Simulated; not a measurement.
# Preparing BiBrO (P4/nmm) as a host crystal, part 2 of 2

Aim: the runs on the perfect crystal BiBrO (P4/nmm) that a defect calculation needs first.

Plane-wave PAW DFT, PBEsol; single point of the host's primitive cell on a dense mesh (the session's first sound run).

So far: Starting point; Primitive cell on a dense mesh; Self-consistent run; Defect free supercell relaxed from its symmetric sites.

**5. Defect free supercell relaxed from displaced atoms**

This step: plane-wave PAW DFT, PBEsol; relaxation of the defect-free supercell from random displacements, a test of the host's stability.

The input, pristine.rattled/input.yaml:

```yaml
crystal:
  lattice:
    - [7.8101504229, 0.0, 0.0]
    - [0.0, 7.8101504229, 0.0]
    - [0.0, 0.0, 8.3389977327]
  atoms:
    - { symbol: Bi, position: [0.0, 0.25, 0.849602579] }
    - { symbol: Bi, position: [0.25, 0.0, 0.150397421] }
    - { symbol: Br, position: [0.25, 0.0, 0.6641212579] }
    - { symbol: Br, position: [0.0, 0.25, 0.3358787421] }
    - { symbol: O, position: [0.0, 0.0, 0.0] }
    - { symbol: O, position: [0.25, 0.25, 0.0] }
    - { symbol: Bi, position: [0.0, 0.75, 0.849602579] }
    - { symbol: Bi, position: [0.25, 0.5, 0.150397421] }
    - { symbol: Br, position: [0.25, 0.5, 0.6641212579] }
    - { symbol: Br, position: [0.0, 0.75, 0.3358787421] }
    - { symbol: O, position: [0.0, 0.5, 0.0] }
    - { symbol: O, position: [0.25, 0.75, 0.0] }
    - { symbol: Bi, position: [0.5, 0.25, 0.849602579] }
    - { symbol: Bi, position: [0.75, 0.0, 0.150397421] }
    - { symbol: Br, position: [0.75, 0.0, 0.6641212579] }
    - { symbol: Br, position: [0.5, 0.25, 0.3358787421] }
    - { symbol: O, position: [0.5, 0.0, 0.0] }
    - { symbol: O, position: [0.75, 0.25, 0.0] }
    - { symbol: Bi, position: [0.5, 0.75, 0.849602579] }
    - { symbol: Bi, position: [0.75, 0.5, 0.150397421] }
    - { symbol: Br, position: [0.75, 0.5, 0.6641212579] }
    - { symbol: Br, position: [0.5, 0.75, 0.3358787421] }
    - { symbol: O, position: [0.5, 0.5, 0.0] }
    - { symbol: O, position: [0.75, 0.75, 0.0] }
basis:
  ecutwfc: 420
  xc_grid: 2
hamiltonian:
  xc: pbesol
kpoints:
  mp_grid: { grid: [1, 1, 1] }
scf:
  occupations: { method: fermi_dirac, width: 0.01 }
  max_iter: 80
output:
  forces: true
relax:
  f_tol: 0.01
  max_steps: 120
  random_displacement: { amplitude: 0.08, seed: 57 }
checkpoint:
  write: "../pristine.rattled.run"
  compress: false
  write_wavefunctions: false
  write_every: 100000
```

The run is started by

```bash
$ dft run input.yaml --threads 4 --pin off --max-ram 7536MiB --backend cpu --events-out ev --progress --plain --runs-dir out
```

Numbers of over 12 decimals in the logs are rounded to 6 here.

The log of the run:

```text
[...]
Crystal: 24 atoms, lattice volume = 508.666 Å³
Basis set: ecut = 420 eV, 9907 PW (Γ), exchange–correlation on 108×108×120 points (8 copies of the dense FFT grid, shifted against one another)
Bands: 136, of which v1, the nominal top of the filled ones, is band 112 counted from 1 (111 counted from 0)
Symmetry: 1 space group operations
k-points: 1
[...]
SCF iter   1: F=—  HF=-124320.304346 eV  |F-HF|=—  |Δ(HF+E_count)|=         —  Δρ=8.82e-3  dr2=3.15e-1  ethr=1.77e-3  ⟨swp⟩=8.0  Hψ=590  notcnv=0
[...]
SCF iter   8: F=-124320.242005 eV  HF=-124320.242006 eV  |F-HF|=1.14e-6  |Δ(HF+E_count)|=   1.32e-6  Δρ=1.69e-5  dr2=1.47e-6  ethr=1.12e-9  ⟨swp⟩=6.0  Hψ=445  notcnv=0
SCF 1 converged in 8 iterations: F = -124320.242005 eV  dr2 = 1.47e-6
[...]
relax step   1: F+E_penalty+E_count = -124320.24200470 eV  Δ(F+E_penalty+E_count) = +0.000e0 eV  max|allowed force component| = 1.183e0 eV/Å  Δτ_max = 0.0000 Å  (8 SCF iters, dr2 threshold 2.50e-6 eV, accepted)
[...]
relax step   2: F+E_penalty+E_count = -124320.46055105 eV  Δ(F+E_penalty+E_count) = -2.185e-1 eV  max|allowed force component| = 7.746e-1 eV/Å  Δτ_max = 0.1168 Å  (7 SCF iters, dr2 threshold 8.74e-5 eV, accepted)
relax step   3: F+E_penalty+E_count = -124320.65949611 eV  Δ(F+E_penalty+E_count) = -1.989e-1 eV  max|allowed force component| = 3.642e-2 eV/Å  Δτ_max = 0.0865 Å  (6 SCF iters, dr2 threshold 3.75e-5 eV, accepted)
relax step   4: F+E_penalty+E_count = -124320.65949910 eV  Δ(F+E_penalty+E_count) = -2.986e-6 eV  max|allowed force component| = 3.673e-2 eV/Å  Δτ_max = 0.0000 Å  (5 SCF iters, accepted)
SCF iter   1: F=—  HF=-124320.660569 eV  |F-HF|=—  |Δ(HF+E_count)|=         —  Δρ=4.36e-4  dr2=8.09e-4  ethr=7.90e-6  ⟨swp⟩=4.0  Hψ=296  notcnv=0  defer=20
[...]
SCF iter   7: F=-124320.661257 eV  HF=-124320.661257 eV  |F-HF|=4.60e-8  |Δ(HF+E_count)|=   3.80e-9  Δρ=3.67e-6  dr2=6.89e-8  ethr=4.46e-11  ⟨swp⟩=6.0  Hψ=457  notcnv=0
SCF 5 converged in 7 iterations: F = -124320.661257 eV  dr2 = 6.89e-8
relax step   5: F+E_penalty+E_count = -124320.66125728 eV  Δ(F+E_penalty+E_count) = -1.758e-3 eV  max|allowed force component| = 6.735e-3 eV/Å  Δτ_max = 0.0219 Å  (7 SCF iters, accepted)
SCF converged after 7 iterations
Free energy (F): -124320.661257 eV
[...]
Internal energy: -124320.661257 eV  (E = F + TS)
E sigma→0 (E₀):  -124320.661257 eV
Fermi energy:    8.168637 eV
[...]
--- Forces (eV/Å), atoms counted from 1 ---
  atom   1  Bi     0.00026502     0.00003049    -0.00271317
  atom   2  Bi    -0.00010525     0.00101897     0.00095173
  atom   3  Br    -0.00017961     0.00063096     0.00673496
  atom   4  Br    -0.00031392    -0.00093371    -0.00329127
  atom   5  O     -0.00119410    -0.00058340    -0.00083516
  atom   6  O      0.00026882     0.00023370     0.00062643
  atom   7  Bi     0.00041050     0.00136137    -0.00264869
  atom   8  Bi    -0.00019656    -0.00008494     0.00251639
  atom   9  Br    -0.00084086     0.00038942     0.00510581
  atom  10  Br     0.00086895    -0.00173503    -0.00630684
  atom  11  O      0.00001965     0.00011264    -0.00046843
  atom  12  O      0.00015231    -0.00097889     0.00079265
  atom  13  Bi     0.00021187     0.00064621    -0.00330788
  atom  14  Bi     0.00112551     0.00021021     0.00205377
  atom  15  Br    -0.00073772     0.00016603     0.00503996
  atom  16  Br     0.00072998    -0.00085337    -0.00541218
  atom  17  O     -0.00039303    -0.00052079     0.00118454
  atom  18  O      0.00038830    -0.00016707    -0.00031382
  atom  19  Bi    -0.00006458     0.00126473    -0.00208516
  atom  20  Bi     0.00013339     0.00020761     0.00176034
  atom  21  Br     0.00027065     0.00005909     0.00514728
  atom  22  Br    -0.00061822    -0.00058611    -0.00514088
  atom  23  O     -0.00012241     0.00014097     0.00000872
  atom  24  O     -0.00004396     0.00005099     0.00059625
  max |Σ_I F_I| component: 8.01e-5 eV/Å
--- Relaxed structure (5 steps of the walk, 5 accepted, 0 SCFs on fresh bases) ---
  F+E_penalty+E_count = -124320.66125728 eV   max|allowed force component| = 6.735e-3 eV/Å
  atoms:
    - { symbol: Bi, position: [0.001093, 0.250852, 0.854872] }
    - { symbol: Bi, position: [0.251112, 0.000829, 0.151031] }
    - { symbol: Br, position: [0.251134, 0.000858, 0.666870] }
    - { symbol: Br, position: [0.001124, 0.251022, 0.338700] }
    - { symbol: O, position: [0.001128, 0.000876, 0.002948] }
    - { symbol: O, position: [0.251119, 0.250880, 0.002927] }
    - { symbol: Bi, position: [0.001099, 0.750863, 0.854821] }
    - { symbol: Bi, position: [0.251116, 0.500868, 0.150988] }
    - { symbol: Br, position: [0.251162, 0.500867, 0.666993] }
    - { symbol: Br, position: [0.001055, 0.751058, 0.338925] }
    - { symbol: O, position: [0.001110, 0.500899, 0.002930] }
    - { symbol: O, position: [0.251116, 0.750910, 0.002889] }
    - { symbol: Bi, position: [0.501086, 0.250848, 0.854836] }
    - { symbol: Bi, position: [0.751070, 0.000838, 0.150995] }
    - { symbol: Br, position: [0.751191, 0.000902, 0.667001] }
    - { symbol: Br, position: [0.501068, 0.250999, 0.338863] }
    - { symbol: O, position: [0.501101, 0.000873, 0.002882] }
    - { symbol: O, position: [0.751091, 0.250898, 0.002928] }
    - { symbol: Bi, position: [0.501090, 0.750847, 0.854784] }
    - { symbol: Bi, position: [0.751098, 0.500873, 0.151006] }
    - { symbol: Br, position: [0.751125, 0.500884, 0.666990] }
    - { symbol: Br, position: [0.501154, 0.750982, 0.338881] }
    - { symbol: O, position: [0.501103, 0.500889, 0.002904] }
    - { symbol: O, position: [0.751105, 0.750891, 0.002888] }
```

Elapsed: 6.4 s, on 4 threads of Intel Xeon Platinum 8488C (Sapphire Rapids), shared host; peak memory 0.65 GiB; 21 s of CPU time.

Relaxation path:

```csv
step,energy less that of the first step (eV),largest force component (eV/Å)
1,0.0000,1.1827
2,-0.2185,0.7746
3,-0.4175,0.0364
4,-0.4175,0.0367
5,-0.4193,0.0067
```

The atoms that moved most (Å, from the sites as typed, ahead of the random displacement, the mean shift of all atoms taken out):

```csv
atom,dx,dy,dz,length
Bi1,0.000,0.000,0.020,0.020
Bi13,0.000,0.000,0.019,0.019
Bi8,0.000,0.000,-0.019,0.019
Bi14,0.000,0.000,-0.019,0.019
Bi7,0.000,0.000,0.019,0.019
Bi20,0.000,0.000,-0.019,0.019
Bi2,0.000,-0.001,-0.019,0.019
Bi19,0.000,0.000,0.019,0.019
```

The relaxed structure:

```xyz
24
Lattice="7.8102 0.0000 0.0000 0.0000 7.8102 0.0000 0.0000 0.0000 8.3390" Properties=species:S:1:pos:R:3 pbc="T T T"
Bi    0.0085    1.9592    7.1288
Bi    1.9612    0.0065    1.2594
Br    1.9614    0.0067    5.5610
Br    0.0088    1.9605    2.8244
O     0.0088    0.0068    0.0246
O     1.9613    1.9594    0.0244
Bi    0.0086    5.8644    7.1284
Bi    1.9613    3.9119    1.2591
Br    1.9616    3.9118    5.5621
Br    0.0082    5.8659    2.8263
O     0.0087    3.9121    0.0244
O     1.9613    5.8647    0.0241
Bi    3.9136    1.9592    7.1285
Bi    5.8660    0.0065    1.2591
Br    5.8669    0.0070    5.5621
Br    3.9134    1.9603    2.8258
O     3.9137    0.0068    0.0240
O     5.8661    1.9595    0.0244
Bi    3.9136    5.8642    7.1280
Bi    5.8662    3.9119    1.2592
Br    5.8664    3.9120    5.5620
Br    3.9141    5.8653    2.8259
O     3.9137    3.9120    0.0242
O     5.8662    5.8646    0.0241
```

The relaxation ends 17 meV an atom lower than the displaced start, with a largest force component of 0.0067 eV/Å.

**6. What came out**

```json
{
 "supercell relaxed in its symmetry less the displaced and relaxed one": "0.000 eV",
 "energy an atom at the zone centre alone less that on the dense mesh": "0.072 eV"
}
```

**Reading.** Step 4: From the first step to the last the energy fell by 0.027 eV, and the largest move was 0.020 Å (Bi2 and 7 other atoms alike). Step 5: The energy fell by 0.419 eV from the randomly displaced start; against the sites as typed, Bi1 ends farthest off, by 0.02 Å, once the mean shift is taken out. The displaced cell ends within 0.01 eV of the symmetric one relaxed in its symmetry, so no lower structure shows in this supercell. All at zero temperature.

[Logs are printed without paths, hosts, clocks, repeated set-up lines and the standing remarks that a program may print on its own settings, such as how far it seeks lower states.]

[Hosts, paths, dates, database ids (printed as entryN), source tags and the programs' standing remarks are cut or masked in the printed files.]

[Runs of the host that timed out are not shown.]

[For some hosts the program warned that the k-mesh of the response run may be too coarse for force constants and the static dielectric constant; such warnings are not always shown.]

[The program warned that the k-mesh of a response run behind this text may be too coarse: force constants, and the static dielectric constant and all else formed from them, are not shown converged.]
